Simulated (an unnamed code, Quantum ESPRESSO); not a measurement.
# LiC (Immm): modes at Γ and the response to a field, part 2 of 3

Aim: the zone-centre modes of LiC (Immm).

Quantum ESPRESSO 7.5; DFT LDA, scalar-relativistic, plane waves, GBRV ultrasoft pseudopotentials.

So far. Step 2 (A probe with smearing): A gap of 3.5 eV opens on this mesh, so the crystal is taken as an insulator; the start stands at -1.0 GPa. Step 4 (Ground state): The cell stands at -0.050 GPa, close enough for phonons. The relaxed cell has a, b, c = 3.505, 4.741, 5.196 Å (conventional setting).

### 5. Zone-centre response

At q = 0 one unit cell holds all displacements; symmetry groups them into irreducible representations that are solved one by one. The response to a field gives ε∞ and the Born charges, which polar modes need.

ph.in reads:

```
phonons
 &inputph
    prefix='x',
    outdir='./tmp',
    fildyn='g.dyn',
    tr2_ph=1.0d-18,
    epsil=.true.,
 /
0.000000000 0.000000000 0.000000000
```

Started as:

```sh
$ OMP_NUM_THREADS=1 mpirun -n 4 ph.x -nk 4 -in ph.in > ph.out
```

What it wrote:

```text
[banners, grids, parts of the stress and lines that vanish by symmetry left out]
[banner, memory and clock lines left out]
Program PHONON v.7.5

     ./tmp/x.save/

     IMPORTANT: XC functional enforced from input :
     Exchange-correlation= PZ
                           (   1   1   0   0   0   0   0)
     Any further DFT definition will be discarded
     Please, verify this is what you really want

     G-vector sticks info

     Reading collected, re-writing distributed wavefunctions in ./tmp/

     Number and degeneracy of irreps per q-point
       N         xq(1)         xq(2)         xq(3)   N irreps
       1   0.000000000   0.000000000   0.000000000      12
     No degeneracy

     Calculation of q =    0.0000000   0.0000000   0.0000000

     phonons

     bravais-lattice index     =            0
     lattice parameter (alat)  =       7.4250  a.u.
     unit-cell volume          =     291.2873 (a.u.)^3
     number of atoms/cell      =            4
     number of atomic types    =            2
     kinetic-energy cut-off    =      45.0000  Ry
     charge density cut-off    =     270.0000  Ry
     convergence threshold     =      1.0E-18
     beta                      =       0.7000
     number of iterations used =            4
     Exchange-correlation= PZ
                           (   1   1   0   0   0   0   0)

     celldm(1)=    7.42504  celldm(2)=    0.00000  celldm(3)=    0.00000
     celldm(4)=    0.00000  celldm(5)=    0.00000  celldm(6)=    0.00000

     crystal axes: (cart. coord. in units of alat)
               a(1) = ( -0.4460  0.6033  0.6612 )
               a(2) = (  0.4460 -0.6033  0.6612 )
               a(3) = (  0.4460  0.6033 -0.6612 )

     reciprocal axes: (cart. coord. in units 2 pi/alat)
               b(1) = (  0.0000  0.8288  0.7562 )
               b(2) = (  1.1211  0.0000  0.7562 )
               b(3) = (  1.1211  0.8288  0.0000 )

     Atoms inside the unit cell:

     Cartesian axes

     site n.  atom      mass           positions (alat units)
        1  Li      6.9400   tau(    1) = (   -0.00000    0.60328    0.31556  )
        2  Li      6.9400   tau(    2) = (    0.44601    0.00000    0.34560  )
        3  C      12.0110   tau(    3) = (    0.00000    0.15915   -0.00000  )
        4  C      12.0110   tau(    4) = (    0.00000    1.04741    0.00000  )

     Computing dynamical matrix for
                    q = (   0.0000000   0.0000000   0.0000000 )

      9 Sym.Ops. (with q -> -q+G )

     G cutoff =  377.0520  (  21835 G-vectors)     FFT grid: ( 40, 40, 40)
     G cutoff =  251.3680  (  11821 G-vectors)  smooth grid: ( 32, 32, 32)
     number of k points=    95
                       cart. coord. in units 2pi/alat
        k(    1) = (   0.0000000   0.0000000   0.0000000), wk =   0.0039062
        k(    2) = (   0.1401328   0.1036001   0.0000000), wk =   0.0156250
        k(    3) = (   0.2802656   0.2072002   0.0000000), wk =   0.0156250
        [... further k-points left out ...]

     PseudoPot. # 1 for Li read from file:
     ./pseudo/Li.upf
     Pseudo is Ultrasoft, Zval =  3.0

     PseudoPot. # 2 for C  read from file:
     ./pseudo/C.upf
     Pseudo is Ultrasoft + core correction, Zval =  4.0

     Mode symmetry, D_2h (mmm)  point group:

     Electric field:
     Dielectric constant
     Born effective charges as d Force / d E

     Atomic displacements:
     There are   12 irreducible representations

     Representation     1      1 modes -  To be done

     Representation     2      1 modes -  To be done

     Representation     3      1 modes -  To be done

     Representation     4      1 modes -  To be done

     Representation     5      1 modes -  To be done

     Representation     6      1 modes -  To be done

     Representation     7      1 modes -  To be done

     Representation     8      1 modes -  To be done

     Representation     9      1 modes -  To be done

     Representation    10      1 modes -  To be done

     Representation    11      1 modes -  To be done

     Representation    12      1 modes -  To be done

     Alpha used in Ewald sum =   2.7000

     Electric Fields Calculation

      thresh= 1.000E-02 alpha_mix =  0.700 |ddv_scf|^2 =  5.582E-07

      [... iterations left out ...]
      thresh= 2.251E-10 alpha_mix =  0.700 |ddv_scf|^2 =  1.575E-19

     End of electric fields calculation

          Dielectric constant in cartesian axis

          (       3.134316338      -0.000000000       0.000000000 )
          (       0.000000000       3.996785371       0.000000000 )
          (       0.000000000      -0.000000000       3.438683277 )

          Effective charges (d Force / dE) in cartesian axis without acoustic sum rule applied (asr)

           atom    1  Li    Mean Z*:        0.90033
      Ex  (        0.93046       -0.00000        0.00000 )
      Ey  (        0.00000        0.85480        0.00000 )
      Ez  (       -0.00000        0.00000        0.91575 )
           atom    2  Li    Mean Z*:        0.90033
      Ex  (        0.93046       -0.00000        0.00000 )
      Ey  (       -0.00000        0.85480       -0.00000 )
      Ez  (        0.00000        0.00000        0.91575 )
           atom    3  C     Mean Z*:       -0.90647
      Ex  (       -0.93641       -0.00000        0.00000 )
      Ey  (       -0.00000       -0.86128        0.00000 )
      Ez  (        0.00000       -0.00000       -0.92172 )
           atom    4  C     Mean Z*:       -0.90647
      Ex  (       -0.93641        0.00000        0.00000 )
      Ey  (       -0.00000       -0.86128       -0.00000 )
      Ez  (        0.00000       -0.00000       -0.92172 )

          Effective charges Sum: Mean:       -0.01227
             -0.01190       -0.00000        0.00000
             -0.00000       -0.01297       -0.00000
              0.00000        0.00000       -0.01194

          Effective charges (d Force / dE) in cartesian axis with asr applied:
           atom    1  Li    Mean Z*:        0.90340
      E*x (        0.93343        0.00000       -0.00000 )
      E*y (        0.00000        0.85804        0.00000 )
      E*z (       -0.00000        0.00000        0.91873 )
           atom    2  Li    Mean Z*:        0.90340
      E*x (        0.93343       -0.00000       -0.00000 )
      E*y (       -0.00000        0.85804       -0.00000 )
      E*z (       -0.00000        0.00000        0.91873 )
           atom    3  C     Mean Z*:       -0.90340
      E*x (       -0.93343       -0.00000       -0.00000 )
      E*y (       -0.00000       -0.85804        0.00000 )
      E*z (       -0.00000        0.00000       -0.91873 )
           atom    4  C     Mean Z*:       -0.90340
      E*x (       -0.93343        0.00000        0.00000 )
      E*y (        0.00000       -0.85804       -0.00000 )
      E*z (        0.00000       -0.00000       -0.91873 )

     Representation #   1 mode #   1

     Self-consistent Calculation

      thresh= 1.000E-02 alpha_mix =  0.700 |ddv_scf|^2 =  1.217E-06

      [... iterations left out ...]
      thresh= 1.189E-10 alpha_mix =  0.700 |ddv_scf|^2 =  4.899E-21

     End of self-consistent calculation

     Convergence has been achieved

     Representation #   2 mode #   2

     Self-consistent Calculation

      thresh= 1.000E-02 alpha_mix =  0.700 |ddv_scf|^2 =  3.847E-06

      [... iterations left out ...]
      thresh= 3.478E-10 alpha_mix =  0.700 |ddv_scf|^2 =  1.003E-19

     End of self-consistent calculation

     Convergence has been achieved

     Representation #   3 mode #   3

     Self-consistent Calculation

      thresh= 1.000E-02 alpha_mix =  0.700 |ddv_scf|^2 =  4.073E-07

      [... iterations left out ...]
      thresh= 1.471E-10 alpha_mix =  0.700 |ddv_scf|^2 =  1.980E-21

     End of self-consistent calculation

     Convergence has been achieved

     Representation #   4 mode #   4

     Self-consistent Calculation

[...]
[... iterations left out ...]
[...]
End of self-consistent calculation

     Convergence has been achieved

     Representation #   5 mode #   5

     Self-consistent Calculation

[...]
[... iterations left out ...]
[...]
End of self-consistent calculation

     Convergence has been achieved

     Representation #   6 mode #   6

     Self-consistent Calculation

[...]
[... iterations left out ...]
[...]
End of self-consistent calculation

     Convergence has been achieved

     Representation #   7 mode #   7

     Self-consistent Calculation

[...]
[... iterations left out ...]
[...]
End of self-consistent calculation

     Convergence has been achieved

     Representation #   8 mode #   8

     Self-consistent Calculation

[...]
[... iterations left out ...]
[...]
End of self-consistent calculation

     Convergence has been achieved

     Representation #   9 mode #   9

     Self-consistent Calculation

[...]
[... iterations left out ...]
[...]
End of self-consistent calculation

     Convergence has been achieved

     Representation #  10 mode #  10

     Self-consistent Calculation

[...]
[... iterations left out ...]
[...]
End of self-consistent calculation

     Convergence has been achieved

     Representation #  11 mode #  11

     Self-consistent Calculation

      thresh= 1.000E-02 alpha_mix =  0.700 |ddv_scf|^2 =  4.521E-06

      [... iterations left out ...]
      thresh= 2.688E-10 alpha_mix =  0.700 |ddv_scf|^2 =  1.614E-19

     End of self-consistent calculation

     Convergence has been achieved

     Representation #  12 mode #  12

     Self-consistent Calculation

      thresh= 1.000E-02 alpha_mix =  0.700 |ddv_scf|^2 =  6.359E-07

      [... iterations left out ...]
      thresh= 1.321E-09 alpha_mix =  0.700 |ddv_scf|^2 =  1.324E-19

     End of self-consistent calculation

     Convergence has been achieved

     Number of q in the star =    1
     List of q in the star:
          1   0.000000000   0.000000000   0.000000000

          Dielectric constant in cartesian axis

          (       3.134316338      -0.000000000       0.000000000 )
          (       0.000000000       3.996785371       0.000000000 )
          (       0.000000000      -0.000000000       3.438683277 )

          Effective charges (d Force / dE) in cartesian axis without acoustic sum rule applied (asr)

           atom    1  Li    Mean Z*:        0.90033
      Ex  (        0.93046       -0.00000        0.00000 )
      Ey  (        0.00000        0.85480        0.00000 )
      Ez  (       -0.00000        0.00000        0.91575 )
           atom    2  Li    Mean Z*:        0.90033
      Ex  (        0.93046       -0.00000        0.00000 )
      Ey  (       -0.00000        0.85480       -0.00000 )
      Ez  (        0.00000        0.00000        0.91575 )
           atom    3  C     Mean Z*:       -0.90647
      Ex  (       -0.93641       -0.00000        0.00000 )
      Ey  (       -0.00000       -0.86128        0.00000 )
      Ez  (        0.00000       -0.00000       -0.92172 )
           atom    4  C     Mean Z*:       -0.90647
      Ex  (       -0.93641        0.00000        0.00000 )
      Ey  (       -0.00000       -0.86128       -0.00000 )
      Ez  (        0.00000       -0.00000       -0.92172 )

          Effective charges Sum: Mean:       -0.01227
             -0.01190       -0.00000        0.00000
             -0.00000       -0.01297       -0.00000
              0.00000        0.00000       -0.01194

          Effective charges (d Force / dE) in cartesian axis with asr applied:
           atom    1  Li    Mean Z*:        0.90340
      E*x (        0.93343        0.00000       -0.00000 )
      E*y (        0.00000        0.85804        0.00000 )
      E*z (       -0.00000        0.00000        0.91873 )
           atom    2  Li    Mean Z*:        0.90340
      E*x (        0.93343       -0.00000       -0.00000 )
      E*y (       -0.00000        0.85804       -0.00000 )
      E*z (       -0.00000        0.00000        0.91873 )
           atom    3  C     Mean Z*:       -0.90340
      E*x (       -0.93343       -0.00000       -0.00000 )
      E*y (       -0.00000       -0.85804        0.00000 )
      E*z (       -0.00000        0.00000       -0.91873 )
           atom    4  C     Mean Z*:       -0.90340
      E*x (       -0.93343        0.00000        0.00000 )
      E*y (        0.00000       -0.85804       -0.00000 )
      E*z (        0.00000       -0.00000       -0.91873 )

     Diagonalizing the dynamical matrix

     q = (    0.000000000   0.000000000   0.000000000 )

 **************************************************************************
     freq (    1) =      -0.346096 [THz] =     -11.544522 [cm-1]
     freq (    2) =      -0.341242 [THz] =     -11.382606 [cm-1]
     freq (    3) =      -0.295881 [THz] =      -9.869529 [cm-1]
     freq (    4) =       9.019482 [THz] =     300.857538 [cm-1]
     freq (    5) =       9.901875 [THz] =     330.291011 [cm-1]
     freq (    6) =      10.917153 [THz] =     364.157027 [cm-1]
     freq (    7) =      11.988797 [THz] =     399.903237 [cm-1]
     freq (    8) =      12.050246 [THz] =     401.952934 [cm-1]
     freq (    9) =      13.080359 [THz] =     436.313798 [cm-1]
     freq (   10) =      13.785536 [THz] =     459.835981 [cm-1]
     freq (   11) =      14.810412 [THz] =     494.022155 [cm-1]
     freq (   12) =      57.778111 [THz] =    1927.270342 [cm-1]
 **************************************************************************

     Mode symmetry, D_2h (mmm)  point group:

     freq (   1-   1) =        -11.5  [cm-1]   --> B_2u            I
     freq (   2-   2) =        -11.4  [cm-1]   --> B_3u            I
     freq (   3-   3) =         -9.9  [cm-1]   --> B_1u            I
     freq (   4-   4) =        300.9  [cm-1]   --> B_2g            R
     freq (   5-   5) =        330.3  [cm-1]   --> B_3g            R
     freq (   6-   6) =        364.2  [cm-1]   --> B_1g            R
     freq (   7-   7) =        399.9  [cm-1]   --> B_2u            I
     freq (   8-   8) =        402.0  [cm-1]   --> B_1u            I
     freq (   9-   9) =        436.3  [cm-1]   --> B_2g            R
     freq (  10-  10) =        459.8  [cm-1]   --> B_3u            I
     freq (  11-  11) =        494.0  [cm-1]   --> A_g             R
     freq (  12-  12) =       1927.3  [cm-1]   --> A_g             R
```

This step gave:

| Quantity | Value |
| --- | --- |
| miss of the charge sum rule | 0.01296 e |
| largest acoustic frequency at the zone centre before the sum rule | -11.54 cm⁻¹ |
| highest optical zone-centre mode (no LO-TO term) | 1927 cm⁻¹ |
| lowest optical zone-centre mode | 300.9 cm⁻¹ |
| mean high-frequency dielectric constant | 3.523 |
| largest Born charge in size (third of the trace) | 0.9065 e |

Born charge (rows field, columns displacement), before the sum rule (e), principal values of the symmetric part by kind of site:

| atom | atoms with these values | low | middle | high | mean |
| --- | --- | --- | --- | --- | --- |
| Li1 | 2 | 0.8548 | 0.9158 | 0.9305 | 0.9004 |
| C3 | 2 | -0.9364 | -0.9217 | -0.8613 | -0.9065 |

In full for C3:

```
-0.9364  0.0000  0.0000
 0.0000 -0.8613  0.0000
 0.0000  0.0000 -0.9217
```

High-frequency dielectric tensor:

```
3.13 0.00 0.00
0.00 4.00 0.00
0.00 0.00 3.44
```

The acoustic modes at Γ come out as far as 11.5 cm⁻¹ from zero, where they should vanish, a sizeable error of basis and grid; the Born charges miss their sum rule by 0.013 e, which is good.

### 6. Zone-centre analysis

A rigid shift of the crystal must cost nothing, but grids and finite bases break this; the acoustic sum rule is imposed before the matrix is diagonalised again. With Born charges the intensities follow, and the static dielectric tensor.

dynmat.in reads:

```
 &input
    fildyn='g.dyn',
    asr='simple',
    fileig='dynmat.eig',
    lperm=.true.,
 /
```

Started as:

```sh
$ dynmat.x -in dynmat.in > dynmat.out
```

What it wrote:

```text
[banner, memory and clock lines left out]
Program DYNMAT v.7.5

     Reading Dynamical Matrix from file g.dyn
     ...Force constants read
     ...epsilon and Z* read
     A direction for q was not specified:TO-LO splitting will be absent

     Polarizability (A^3 units)
     multiply by 0.543157 for Clausius-Mossotti correction
         7.331180    0.000000    0.000000
        -0.000000   10.293681   -0.000000
         0.000000    0.000000    8.376652

     IR activities are in (D/A)^2/amu units

# mode   [cm-1]    [THz]      IR
    1     -0.00   -0.0000    0.0000
    2      0.00    0.0000    0.0000
    3      0.00    0.0000    0.0000
    4    301.00    9.0236    0.0000
    5    330.65    9.9127    0.0000
    6    364.26   10.9201    0.0000
    7    400.13   11.9955    9.1402
    8    402.09   12.0544    8.8546
    9    436.69   13.0915    0.0000
   10    460.07   13.7925    7.7234
   11    494.16   14.8145    0.0000
   12   1927.27   57.7782    0.0000

Electronic dielectric permittivity tensor (relative, adimensional)
         3.134316    0.000000    0.000000
        -0.000000    3.996785   -0.000000
         0.000000    0.000000    3.438683

 ... with zone-center polar mode contributions
         5.955247   -0.000000    0.000000
        -0.000000    5.799760    0.000000
         0.000000    0.000000    6.144794

1 [cm-1]
[end of the log left out, with the tail of the file of modes that dynmat.x writes under the same name]
```

Read from the output:

* lowest optical zone-centre mode: 301 cm⁻¹
* mean static dielectric constant: 5.967

Unit eigenvectors of the mass-weighted matrix after the sum rule; no LO-TO term. The modes at Γ (shares of kinetic energy by element, %):

| mode | frequency (cm⁻¹) | Li % | C % |
| --- | --- | --- | --- |
| 1 | 0.0 | 37 | 63 |
| 2 | 0.0 | 37 | 63 |
| 3 | 0.0 | 37 | 63 |
| 4 | 301.0 | 3 | 97 |
| 5 | 330.6 | 100 | 0 |
| 6 | 364.3 | 0 | 100 |
| 7 | 400.1 | 63 | 37 |
| 8 | 402.1 | 63 | 37 |
| 9 | 436.7 | 97 | 3 |
| 10 | 460.1 | 63 | 37 |
| 11 | 494.2 | 100 | 0 |
| 12 | 1927.3 | 0 | 100 |

Displacements in mode 4 (301.0 cm⁻¹), the largest set to 1:
```
Li1  0.00  0.22  0.00
Li2  0.00 -0.22  0.00
C3   0.00  0.00  1.00
C4   0.00  0.00 -1.00
```

Displacements in mode 9 (436.7 cm⁻¹), the largest set to 1:
```
Li1  0.00  1.00  0.00
Li2  0.00 -1.00  0.00
C3   0.00  0.00 -0.13
C4   0.00  0.00  0.13
```

Degenerate modes summed, no LO-TO term. Infrared lines, with heights relative to the strongest:

| position (cm⁻¹) | IR intensity, relative |
| --- | --- |
| 301 | 0.0 |
| 331 | 0.0 |
| 364 | 0.0 |
| 400 | 100 |
| 402 | 97 |
| 437 | 0.0 |
| 460 | 84 |
| 494 | 0.0 |
| 1927 | 0.0 |

Static dielectric tensor (ions relaxed, fixed cell):

```
5.96 0.00 0.00
0.00 5.80 0.00
0.00 0.00 6.14
```

The rule also moves an optical mode by 0.4 cm⁻¹.

### 7. Sum rules set otherwise: a sum rule for molecules or wires on a crystal

This rule also removes rotations, which suits molecules and not a crystal; it is tried to see the harm.

dynmat.in reads:

```
 &input
    fildyn='g.dyn',
    asr='zero-dim',
    fileig='dynmat.eig',
    lperm=.true.,
 /
```

Started as:

```sh
$ dynmat.x -in dynmat.in > dynmat.out
```

What it wrote:

```text
[banner, memory and clock lines left out]
Program DYNMAT v.7.5

     Reading Dynamical Matrix from file g.dyn
     ...Force constants read
     ...epsilon and Z* read
     Acoustic Sum Rule: || Z*(ASR) - Z*(orig)|| =    1.798218E+00
     Acoustic Sum Rule: ||dyn(ASR) - dyn(orig)||=    1.925155E-01
     A direction for q was not specified:TO-LO splitting will be absent

     Polarizability (A^3 units)
     multiply by 0.543157 for Clausius-Mossotti correction
         7.331180    0.000000    0.000000
        -0.000000   10.293681   -0.000000
         0.000000    0.000000    8.376652

     IR activities are in (D/A)^2/amu units

# mode   [cm-1]    [THz]      IR
    1     -0.00   -0.0000    0.0000
    2     -0.00   -0.0000    0.0000
    3     -0.00   -0.0000    0.0000
    4      0.00    0.0000    0.0000
    5      0.00    0.0000    0.0000
    6      0.00    0.0000    0.0000
    7    350.74   10.5148    0.2992
    8    376.53   11.2882    4.1534
    9    419.73   12.5830    4.8154
   10    439.59   13.1786    2.7471
   11    459.11   13.7636    5.3692
   12   1927.18   57.7754    0.0004

Electronic dielectric permittivity tensor (relative, adimensional)
         3.134316    0.000000    0.000000
        -0.000000    3.996785   -0.000000
         0.000000    0.000000    3.438683

 ... with zone-center polar mode contributions
         4.407169   -0.266667    0.678160
        -0.266667    5.541501   -0.156560
         0.678160   -0.156560    5.500540

[end of the log left out, with the tail of the file of modes that dynmat.x writes under the same name]
```

The program raised no error, yet the settings are not those of a careful run.

The fault: a sum rule for molecules or wires on a crystal; 3 optical modes are projected out to zero frequency, as if they were rotations, and the static dielectric tensor is spoilt.

For a crystal the rule has to be 'simple' or 'crystal'.

Zone-centre frequencies as printed; negative means imaginary. Modes:

| mode | frequency (cm⁻¹) |
| --- | --- |
| 1 | 0 |
| 2 | 0 |
| 3 | 0 |
| 4 | 0 |
| 5 | 0 |
| 6 | 0 |
| 7 | 350.7 |
| 8 | 376.5 |
| 9 | 419.7 |
| 10 | 439.6 |
| 11 | 459.1 |
| 12 | 1927 |

(Continued in part 3 of 3.)

[Host names and launcher messages were left out of these logs when they were recorded.]

[Logs are printed without paths, hosts, clocks, repeated set-up lines and the standing remarks that a program may print on its own settings, such as how far it seeks lower states.]

[Hosts, paths, dates, database ids (printed as entryN), source tags and the programs' standing remarks are cut or masked in the printed files.]
